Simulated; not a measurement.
# HfS2 (model structure) sheet: optical absorption, part 2 of 2

A sheet has no bulk dielectric constant, so the results for HfS2 (model structure) are given per area. The cell was made here by substitution or stacking, whether or not such a phase is known.

DFT, PBE, plane-wave PAW, default files, scalar-relativistic, independent-particle optical response without local fields.

So far: The starting structure; Relaxation.

### Step 3. Ground state and bands

The self-consistent density comes first; it also tells whether there is a gap, which decides the occupations and the need for a Drude term.

This step: DFT, PBE, plane-wave PAW, default files, scalar-relativistic, ground state.

The cell differs from the one that the last finished run ended in (c 29.615 → 17.890 Å).

Input file input.yaml:

```yaml
crystal:
  lattice:
    - [3.6538336442, -8.07359e-05, 0.0]
    - [1.8269863171, 3.1642726341, 0.0]
    - [0.0, 0.0, 17.89]
  atoms:
    - { symbol: Hf, position: [-0.000334013, -0.000334013, 0.500000718] }
    - { symbol: S, position: [0.332912296, 0.332912296, 0.5807413478] }
    - { symbol: S, position: [0.666247117, 0.666247117, 0.4192586522] }
kpoints:
  mp_grid: { grid: [7, 7, 1] }
  band_path:
    path:
      - [0.0, 0.0, 0.0]
      - [0.0, -0.5, 0.0]
      - [0.33333333, -0.33333333, 0.0]
      - [0.0, 0.0, 0.0]
    npoints: 20
scf:
  occupations: { method: fermi_dirac, width: 0.05 }
  n_extra_bands: 7
hamiltonian:
  xc: pbe
  pseudopotentials: { kind: paw }
output:
  forces: true
  stress: true
  populations: true
  write_bands: true
  write_density: true
  write_potential: true
  elf: true
  volumetric_format: npy
```

Run with:

```sh
$ dft run input.yaml --threads 4 --pin off --max-ram 8192MiB --backend cpu --events-out ev --progress --plain --runs-dir out
```

Numbers of over 12 decimals in the logs are rounded to 6 here.

Log:

```text
[...]
Crystal: 3 atoms, lattice volume = 206.842 Å³
Basis set: ecut = 420 eV, 3935 PW (Γ), exchange–correlation on 50×50×240 points (8 copies of the dense FFT grid, shifted against one another)
Bands: 26, of which v1, the nominal top of the filled ones, is band 19 counted from 1 (18 counted from 0)
Symmetry: 2 space group operations
[...]
k-points: 16 of 49 (time reversal used)
[...]
SCF iter   1: F=—  HF=-17530.201285 eV  |F-HF|=—  |Δ(HF+E_count)|=         —  Δρ=9.07e-4  dr2=2.32e-3  ethr=1.77e-3  ⟨swp⟩=7.6  Hψ=2164  notcnv=0  defer=2
[...]
SCF iter   8: F=-17530.201648 eV  HF=-17530.201648 eV  |F-HF|=2.21e-9  |Δ(HF+E_count)|=   8.25e-9  Δρ=1.51e-6  dr2=8.12e-9  ethr=2.63e-10  ⟨swp⟩=11.4  Hψ=3254  notcnv=0
SCF 1 converged in 8 iterations: F = -17530.201648 eV  dr2 = 8.12e-9
[...]
NSCF: frozen V_eff on 61 k-points
SCF converged after 8 iterations
Free energy (F): -17530.201648 eV
[...]
Internal energy: -17530.201647 eV  (E = F + TS)
E sigma→0 (E₀):  -17530.201647 eV
Entropy (-TS):   -0.000000 eV (-0.000 meV/atom)
Fermi energy:    -0.799241 eV
[...]
--- Forces (eV/Å), atoms counted from 1 ---
  atom   1  Hf    -0.00158646    -0.00091590    -0.00024310
  atom   2  S      0.00082410     0.00047577     0.00747668
  atom   3  S      0.00076265     0.00044030    -0.00722179
  max |Σ_I F_I| component: 1.18e-5 eV/Å
--- Stress (GPa, compression-positive) ---
        0.002199       0.000023       0.000070
        0.000023       0.002172       0.000040
        0.000070       0.000040       0.016509
  P = ⅓ Tr σ = 0.0070 GPa (0.070 kbar)
--- Band table (eV; the first three rows and the last of 16) ---
  k-point 0: bands = [... 15 lower, -4.0477, -2.2651, -1.4447, -1.4447, 0.6263, 0.6263, 1.3784, 3.8650, ... 3 higher]
  k-point 1: bands = [... 15 lower, -3.9346, -2.6312, -1.9278, -1.9067, 0.5699, 1.2284, 1.7863, 3.5039, ... 3 higher]
  k-point 2: bands = [... 15 lower, -3.9342, -3.7752, -2.4116, -2.0545, 0.1540, 2.0594, 2.3697, 3.8148, ... 3 higher]
  k-point 15: bands = [... 15 lower, -3.7024, -3.6667, -3.1992, -2.7355, 0.5263, 2.4526, 2.4963, 4.2406, ... 3 higher]
--- Löwdin populations: 3 sites ---
  site symbol       q [e]
     0     Hf     25.2077
     1      S      6.3221
     2      S      6.3221
  spilling = 0.003898 (of n_electrons = 38.000000)
```

The job ended after 1.9 s (4 threads of AMD EPYC 9R45, shared host; peak memory 0.63 GiB).

In the SCF lines HF is the Harris–Foulkes energy and dr2 the Hartree energy of the density residual, in eV; the loop may stop once dr2 is under the threshold and the program's other checks hold. Hψ counts applications of the Hamiltonian.

Numbers from this step:

* free energy: -17530.2016 eV
* Fermi energy: -0.7992 eV
* gap by band count: 1.346 eV
* electrons: 38
* symmetry operations: 2
* gap on the path: 1.314 eV
* least direct gap on the path: 2.071 eV

There is a gap, 1.31 eV on the path, so no carriers' term is needed. The cell is left with forces up to 0.01 eV/Å after its relaxation.

The electronic bands at the labelled points (eV, zero at the Fermi level; v1 is the highest filled band, c1 the lowest empty one):

| point | v4 | v3 | v2 | v1 | c1 | c2 | c3 | c4 |
| --- | --- | --- | --- | --- | --- | --- | --- | --- |
| Γ | -3.25 | -1.47 | -0.65 | -0.65 | 1.43 | 1.43 | 2.18 | 4.66 |
| halfway | -3.00 | -2.98 | -1.53 | -1.14 | 1.06 | 2.68 | 3.04 | 4.38 |
| M | -3.02 | -2.87 | -1.88 | -1.70 | 0.67 | 3.43 | 3.48 | 5.58 |
| halfway | -3.00 | -2.82 | -2.49 | -1.97 | 1.48 | 3.18 | 3.27 | 4.97 |
| K | -4.01 | -2.45 | -2.45 | -2.38 | 2.13 | 2.98 | 2.98 | 5.26 |
| halfway | -3.30 | -2.74 | -2.17 | -1.18 | 1.78 | 2.03 | 3.45 | 4.38 |
| Γ | -3.25 | -1.47 | -0.65 | -0.65 | 1.43 | 1.43 | 2.18 | 4.66 |

Electrostatic potential energy in the ca plane at fractional y = 0.333, with atoms of S within 0.2 Å of it. With pseudopotentials it is smooth inside the atoms' cores, unlike the true potential.

Ten even steps from '0' (-20 eV) to '9' (5 eV), each cell a mean:
```
99999999999999999876543478999999999999999999
99999999999999999766533468999999999999999999
99999999999999999877655677899999999999999999
99999999999999999998877631258999999999999999
99999999999999999999888500017999999999999999
99999999999999999999888400007999999999999999
99999999999999999998877620048999999999999999
99999999999999999987765666789999999999999999
```
Atoms in or near the plane, at fractional coordinates: S at (0.58, 0.33).

Valence density in the ca plane at fractional y = 0.333, with atoms of S within 0.2 Å of it. It is the smooth field of the valence electrons, not physical close to the nuclei.

Ten even steps from '0' (0.0 e/Å³) to '9' (1.0 e/Å³), each cell a mean:
```
00000000000000001234343211000000000000000000
00000000000000001244443211000000000000000000
00000000000000000122222223210000000000000000
00000000000000000011111378741000000000000000
00000000000000000000002597882000000000000000
00000000000000000000002695783000000000000000
00000000000000000000012489851000000000000000
00000000000000000122212234310000000000000000
```
Atoms in or near the plane, at fractional coordinates: S at (0.58, 0.33).

### Step 4. Spectrum

The spectrum is a sum over vertical transitions between filled and empty bands at the fixed density, so many empty bands are needed.

This step: DFT, PBE, plane-wave PAW, default files, scalar-relativistic, independent-particle optical response without local fields.

input.yaml, the sections that differ from step 3:

```yaml
kpoints:
  mp_grid: { grid: [7, 7, 1] }
scf:
  occupations: { method: fixed }
output:
  optics:
    e_range: [0, 15]
    de: 0.05
    sigma: 0.1
    nscf_kmesh: { grid: [18, 18, 1] }
    bands: { spectra_wanted_up_to: 15 }
# crystal, hamiltonian: as in step 3
```

Log:

```text
[...]
Crystal: 3 atoms, lattice volume = 206.842 Å³
Basis set: ecut = 420 eV, 3935 PW (Γ)
Bands: 23, of which v1, the nominal top of the filled ones, is band 19 counted from 1 (18 counted from 0)
Symmetry: 2 space group operations
[...]
k-points: 16 of 49 (time reversal used)
[...]
SCF iter   1: F=—  HF=-17530.200847 eV  |F-HF|=—  |Δ(HF+E_count)|=         —  Δρ=9.10e-4  dr2=2.06e-3  ethr=1.77e-3  ⟨swp⟩=5.4  Hψ=1601  notcnv=0  defer=24
[...]
SCF iter  11: F=-17530.201673 eV  HF=-17530.201673 eV  |F-HF|=2.18e-11  |Δ(HF+E_count)|=  2.18e-11  Δρ=2.40e-8  dr2=1.20e-12  ethr=1.00e-12  ⟨swp⟩=7.1  Hψ=1529  notcnv=0
SCF 1 converged in 11 iterations: F = -17530.201673 eV  dr2 = 1.20e-12
[...]
output.optics: what the bands over the 60 summed would add to eps1, eps2 and the energy-loss function is held between a lower and an upper bound (7 Lanczos steps). eps1, eps2 and their loss function (loss_summed_bands) are given on every row as the summed bands alone make them. Along an axis, on a row where the two bounds hold the loss function to about 1 % of the greater of itself and 0.5 % of |1/eps|, its cell (loss_completed) is given, with the completed eps1 and eps2 that it is formed of (a cell that is left empty reads nan in the table and null in the record). The two bounds hold it so along every axis on all 301 rows up to 15.000 eV. [rest of the remark cut]
SCF converged after 11 iterations
Free energy (F): -17530.201673 eV
[...]
Internal energy: -17530.201673 eV  (E = F + TS)
E sigma→0 (E₀):  -17530.201673 eV
Fermi energy:    -1.444548 eV
[...]
--- Band table (eV; the first three rows and the last of 16) ---
  k-point 0: bands = [... 15 lower, -4.0475, -2.2650, -1.4446, -1.4445, 0.6265, 0.6265, 1.3786, 3.8663]
  k-point 1: bands = [... 15 lower, -3.9344, -2.6310, -1.9277, -1.9065, 0.5700, 1.2286, 1.7865, 3.5043]
  k-point 2: bands = [... 15 lower, -3.9341, -3.7751, -2.4115, -2.0544, 0.1542, 2.0596, 2.3699, 3.8152]
  k-point 15: bands = [... 15 lower, -3.7023, -3.6666, -3.1990, -2.7354, 0.5264, 2.4527, 2.4964, 4.2407]
```

Wall time 25 s (4 threads); peak memory 1.9 GiB; 94 s of CPU time.

Read-outs, printed or worked out from the files:

```
static polarisability along x                         : 4.484 Å
onset (0.5 % absorbance, or the direct gap if higher) : 2.071 eV
strongest absorbance peak                             : 2.571 eV
peak absorbance                                       : 20.71 %
least direct gap on the mesh                          : 2.071 eV
bands summed                                          : 60
spectra valid up to                                   : 20.51 eV
program's estimate of the k-sum error in Im epsilon   : 0.12 %
electrons in the f-sum                                : 21.19
```

The absorbance of the free sheet, E ∥ x or y has structure finer than the step of the table below, so its rows give means over 0.5 eV, whole bins alone (the curve runs from 0 to 15 eV). Peaks (eV: height): 2.55: 20.6, 4.60: 7.08, 5.35: 18.2, 6.35: 18.4, 8.80: 12.0, 9.80: 11.6, 13.35: 9.44.

Table of absorbance of the free sheet, E ∥ x or y by photon energy; means over each step:

photon energy (eV), absorbance of the free sheet, E ∥ x or y (%) and a bar:
```
      1.5        0.0 
      2.0        1.7 ###
      2.5       15.3 ##############################
      3.0        8.6 #################
      3.5        3.9 ########
      4.0        3.1 ######
      4.5        5.3 ##########
      5.0        6.6 #############
      5.5       15.5 ##############################
      6.0       14.8 #############################
      6.5       15.1 #############################
      7.0       14.3 ############################
      7.5       10.3 ####################
      8.0        9.8 ###################
      8.5        9.3 ##################
      9.0       10.4 ####################
      9.5        9.5 ##################
     10.0       10.8 #####################
     10.5        7.3 ##############
     11.0        6.4 ############
     11.5        5.9 ###########
     12.0        7.3 ##############
     12.5        7.0 ##############
     13.0        7.2 ##############
     13.5        7.9 ###############
     14.0        7.1 ##############
     14.5        5.3 ##########
```

The Im polarisability per area, E ∥ x or y has structure finer than the step of the table below, so its rows give means over 0.5 eV, whole bins alone (the curve runs from 0 to 15 eV). Peaks (eV: height): 2.55: 16.3, 5.35: 6.64.

Table of Im polarisability per area, E ∥ x or y by photon energy; means over each step:

| photon energy (eV) | Im polarisability per area, E ∥ x or y (Å) |
| --- | --- |
| 1.5 | 0 |
| 2.0 | 1.26 |
| 2.5 | 11.6 |
| 3.0 | 5.04 |
| 3.5 | 1.84 |
| 4.0 | 1.27 |
| 4.5 | 1.96 |
| 5.0 | 2.24 |
| 5.5 | 5.34 |
| 6.0 | 4.59 |
| 6.5 | 4.36 |
| 7.0 | 3.78 |
| 7.5 | 2.44 |
| 8.0 | 2.14 |
| 8.5 | 1.90 |
| 9.0 | 2.04 |
| 9.5 | 1.73 |
| 10.0 | 1.90 |
| 10.5 | 1.18 |
| 11.0 | 0.982 |
| 11.5 | 0.852 |
| 12.0 | 1.03 |
| 12.5 | 0.955 |
| 13.0 | 0.945 |
| 13.5 | 1.00 |
| 14.0 | 0.861 |
| 14.5 | 0.604 |

Re polarisability per area, E ∥ x or y against photon energy:

photon energy (eV), Re polarisability per area, E ∥ x or y (Å) and a bar from the least value:
```
      0.0        4.5 #################
      0.5        4.6 ##################
      1.0        5.0 ##################
      1.5        5.8 #####################
      2.0        9.4 ##############################
      2.5        8.3 ###########################
      3.0       -2.2 
      3.5       -0.2 #####
      4.0        1.5 ##########
      4.5        2.8 #############
      5.0        4.0 ################
      5.5        0.9 ########
      6.0        1.3 #########
      6.5       -1.4 ##
      7.0       -1.0 ###
      7.5       -1.6 ##
      8.0       -1.1 ###
      8.5       -0.6 ####
      9.0       -1.0 ###
      9.5       -0.7 ####
     10.0       -1.2 ###
     10.5       -1.3 ##
     11.0       -1.0 ###
     11.5       -0.7 ####
     12.0       -0.7 ####
     12.5       -0.9 ###
     13.0       -0.6 ####
     13.5       -1.0 ###
     14.0       -0.9 ###
     14.5       -0.9 ###
     15.0       -0.8 ####
```

### Step 5. Static response with local fields

Perturbation theory gives the static response with local fields and the functional's kernel, and it needs no empty bands.

This step: DFT, PBE, plane-wave PAW, default files, scalar-relativistic, static field response by perturbation theory with local fields.

input.yaml, the sections that differ from step 4:

```yaml
crystal:
  lattice:
    - [3.6538336442, -8.07359e-05, 0.0]
    - [1.8269863171, 3.1642726341, 0.0]
    - [0.0, 0.0, 17.89]
  atoms:
    - { symbol: Hf, position: [-0.000334013, -0.000334013, 0.500000718] }
    - { symbol: S, position: [0.332912296, 0.332912296, 0.5807413478] }
    - { symbol: S, position: [0.666247117, 0.666247117, 0.4192586522] }
  periodic: [true, true, false]
dielectric: {}
# kpoints, scf, hamiltonian: as in step 4
# output: removed
```

Log:

```text
[...]
Crystal: 3 atoms, lattice volume = 341.975 Å³
Basis set: ecut = 420 eV, 6567 PW (Γ), exchange–correlation on 50×50×400 points (8 copies of the dense FFT grid, shifted against one another)
Bands: 23, of which v1, the nominal top of the filled ones, is band 19 counted from 1 (18 counted from 0)
Symmetry: 2 space group operations
k-points: 25 of 49 (irreducible under 1 space group operation, time reversal used)
[...]
SCF iter   1: F=—  HF=-17530.199718 eV  |F-HF|=—  |Δ(HF+E_count)|=         —  Δρ=6.90e-4  dr2=1.98e-3  ethr=1.77e-3  ⟨swp⟩=7.4  Hψ=3164  notcnv=0  defer=45
[...]
SCF iter  10: F=-17530.201651 eV  HF=-17530.201651 eV  |F-HF|=1.06e-9  |Δ(HF+E_count)|=   5.57e-9  Δρ=1.82e-7  dr2=8.84e-11  ethr=1.00e-12  ⟨swp⟩=13.6  Hψ=4261  notcnv=0
SCF 1 converged in 10 iterations: F = -17530.201651 eV  dr2 = 8.84e-11
[...]
DFPT response loops at Γ: preconditioner auto → none (the input reference at scf.mixing.eps_inf says where Resta's filter doesn't serve); β = 0.50; Broyden in place of MSR1
── the response to a field inside a basis, on 12×12×1 k-points: an SCF that follows is theirs, and a resumed run solves both again ──
Bands: 20, of which v1, the nominal top of the filled ones, is band 19 counted from 1 (18 counted from 0)
k-points: 42 of 144 (time reversal used)
[...]
Eigensolver: Dense (42 Hₖ)
SCF iter   1: F=—  HF=-17530.199453 eV  |F-HF|=—  |Δ(HF+E_count)|=         —  Δρ=1.04e-4  dr2=3.59e-5  ethr=1.00e-1
[...]
SCF iter   6: F=-17530.199451 eV  HF=-17530.199451 eV  |F-HF|=2.47e-9  |Δ(HF+E_count)|=   3.82e-7  Δρ=2.05e-6  dr2=8.34e-9  ethr=1.43e-9
SCF 1 converged in 6 iterations: F = -17530.199451 eV  dr2 = 8.34e-9
[...]
SCF converged after 10 iterations
Free energy (F): -17530.201651 eV
[...]
Internal energy: -17530.201651 eV  (E = F + TS)
E sigma→0 (E₀):  -17530.201651 eV
Fermi energy:    -6.408713 eV
[...]
--- Band table (eV; the first three rows and the last of 25) ---
  k-point 0: bands = [... 15 lower, -9.0117, -7.2291, -6.4087, -6.4087, -4.3377, -4.3376, -3.5856, -1.0922]
  k-point 1: bands = [... 15 lower, -8.8986, -7.5952, -6.8918, -6.8707, -4.3941, -3.7356, -3.1776, -1.4603]
  k-point 2: bands = [... 15 lower, -8.8982, -8.7393, -7.3756, -7.0185, -4.8100, -2.9046, -2.5943, -1.1493]
  k-point 24: bands = [... 15 lower, -8.6664, -8.6307, -8.1632, -7.6995, -4.4377, -2.5114, -2.4677, -0.7234]
--- Dielectric response (ions clamped): 3 representative field directions + reference, inside a basis on a mesh of 144 k-points (Σ response iterations 21) ---
  ε∞ (high-frequency dielectric tensor):
        2.767947    -0.001340     0.000000
       -0.001340     2.769495     0.000000
        0.000000     0.000000     1.158119
  α∞ (the layer's polarisability for a field applied outside it; Å, Gaussian; ε∞ is over the cell's 29.578 Å):
        4.161272    -0.003154     0.000001
       -0.003154     4.164914     0.000001
        0.000001     0.000001     0.372169
  Born effective charges Z* (e; rows j = field, columns β = displacement):
    site 0:
         6.70150   -0.00645   -0.00067
        -0.00645    6.70896   -0.00039
        -0.00008   -0.00004    0.41735
    site 1:
        -3.35151    0.00248    0.00027
         0.00248   -3.35437    0.00015
         0.00004    0.00003   -0.20879
    site 2:
        -3.34999    0.00398    0.00040
         0.00398   -3.35458    0.00023
         0.00003    0.00002   -0.20856
  Z* charge neutrality: 6.523e-3 e pre-enforcement
  solved inside a basis spanned on kpoints, on 12×12×1 k-points, its susceptibility summed on 16×16×1: ε∞ is read to err by 9.4e-3, Z* by 6.1e-2 e (field_mesh: kpoints solves on kpoints); Z* is corrected for what the basis lacks
```

The job ended after 21 s (4 threads; peak memory 1.4 GiB).

This step gave:

```
static polarisability along x : 4.161 Å
```

Polarisability per area with local fields (Å):

```
4.16 0.00 0.00
0.00 4.16 0.00
0.00 0.00 0.37
```

Diagonal elements. Born, by row:

| atom | Z*xx (e) | Z*yy (e) | Z*zz (e) |
| --- | --- | --- | --- |
| Hf1 | 6.702 | 6.709 | 0.417 |
| S2 | -3.352 | -3.354 | -0.209 |
| S3 | -3.35 | -3.355 | -0.209 |

The principal values of the polarisability per area with local fields are 0.37, 4.16 and 4.17 Å.

### Step 6. What came out

* gap on the path: 1.31 eV
* least direct gap on the path: 2.07 eV
* static polarisability along x: 4.48 Å
* onset (0.5 % absorbance, or the direct gap if higher): 2.07 eV
* strongest absorbance peak: 2.57 eV
* peak absorbance: 20.7 %
* static polarisability along x (static response with local fields): 4.16 Å

In words: At this level (PBE, independent particles) the HfS2 sheet has a static in-plane polarisability of 4.48 Å (4.16 Å with local fields) and absorbs 5.9 % of green light at normal incidence. The gap is indirect (1.31 eV), so absorption without phonons can begin only at the direct gap of 2.07 eV. Lines 0.1 eV wide carry a tail of absorption under the direct gap, past the threshold already at 1.99 eV. In the base run the highest peak of the absorbance is 20.7 % of normally incident light, at 2.57 eV (E ∥ x, up to 15 eV). With local fields and the functional's kernel the static response is 4.16 against 4.48 for independent particles (-7 %). In the base spectrum excitons and phonon-assisted transitions are missing, and so are local fields; PBE gaps are as a rule too small, which pulls the onset down and the polarisability up. In the base run ε includes the program's bounded estimate of what the bands above those summed add. Spin-orbit coupling is left out although heavy atoms are present. In the base run the cell is 17.9 Å high, and the in-plane polarisability is (ε − 1) times that height over 4π; a run in another cell uses its own height.

[Logs are printed without paths, hosts, clocks, repeated set-up lines and the standing remarks that a program may print on its own settings, such as how far it seeks lower states.]

[Hosts, paths, dates, database ids (printed as entryN), source tags and the programs' standing remarks are cut or masked in the printed files.]
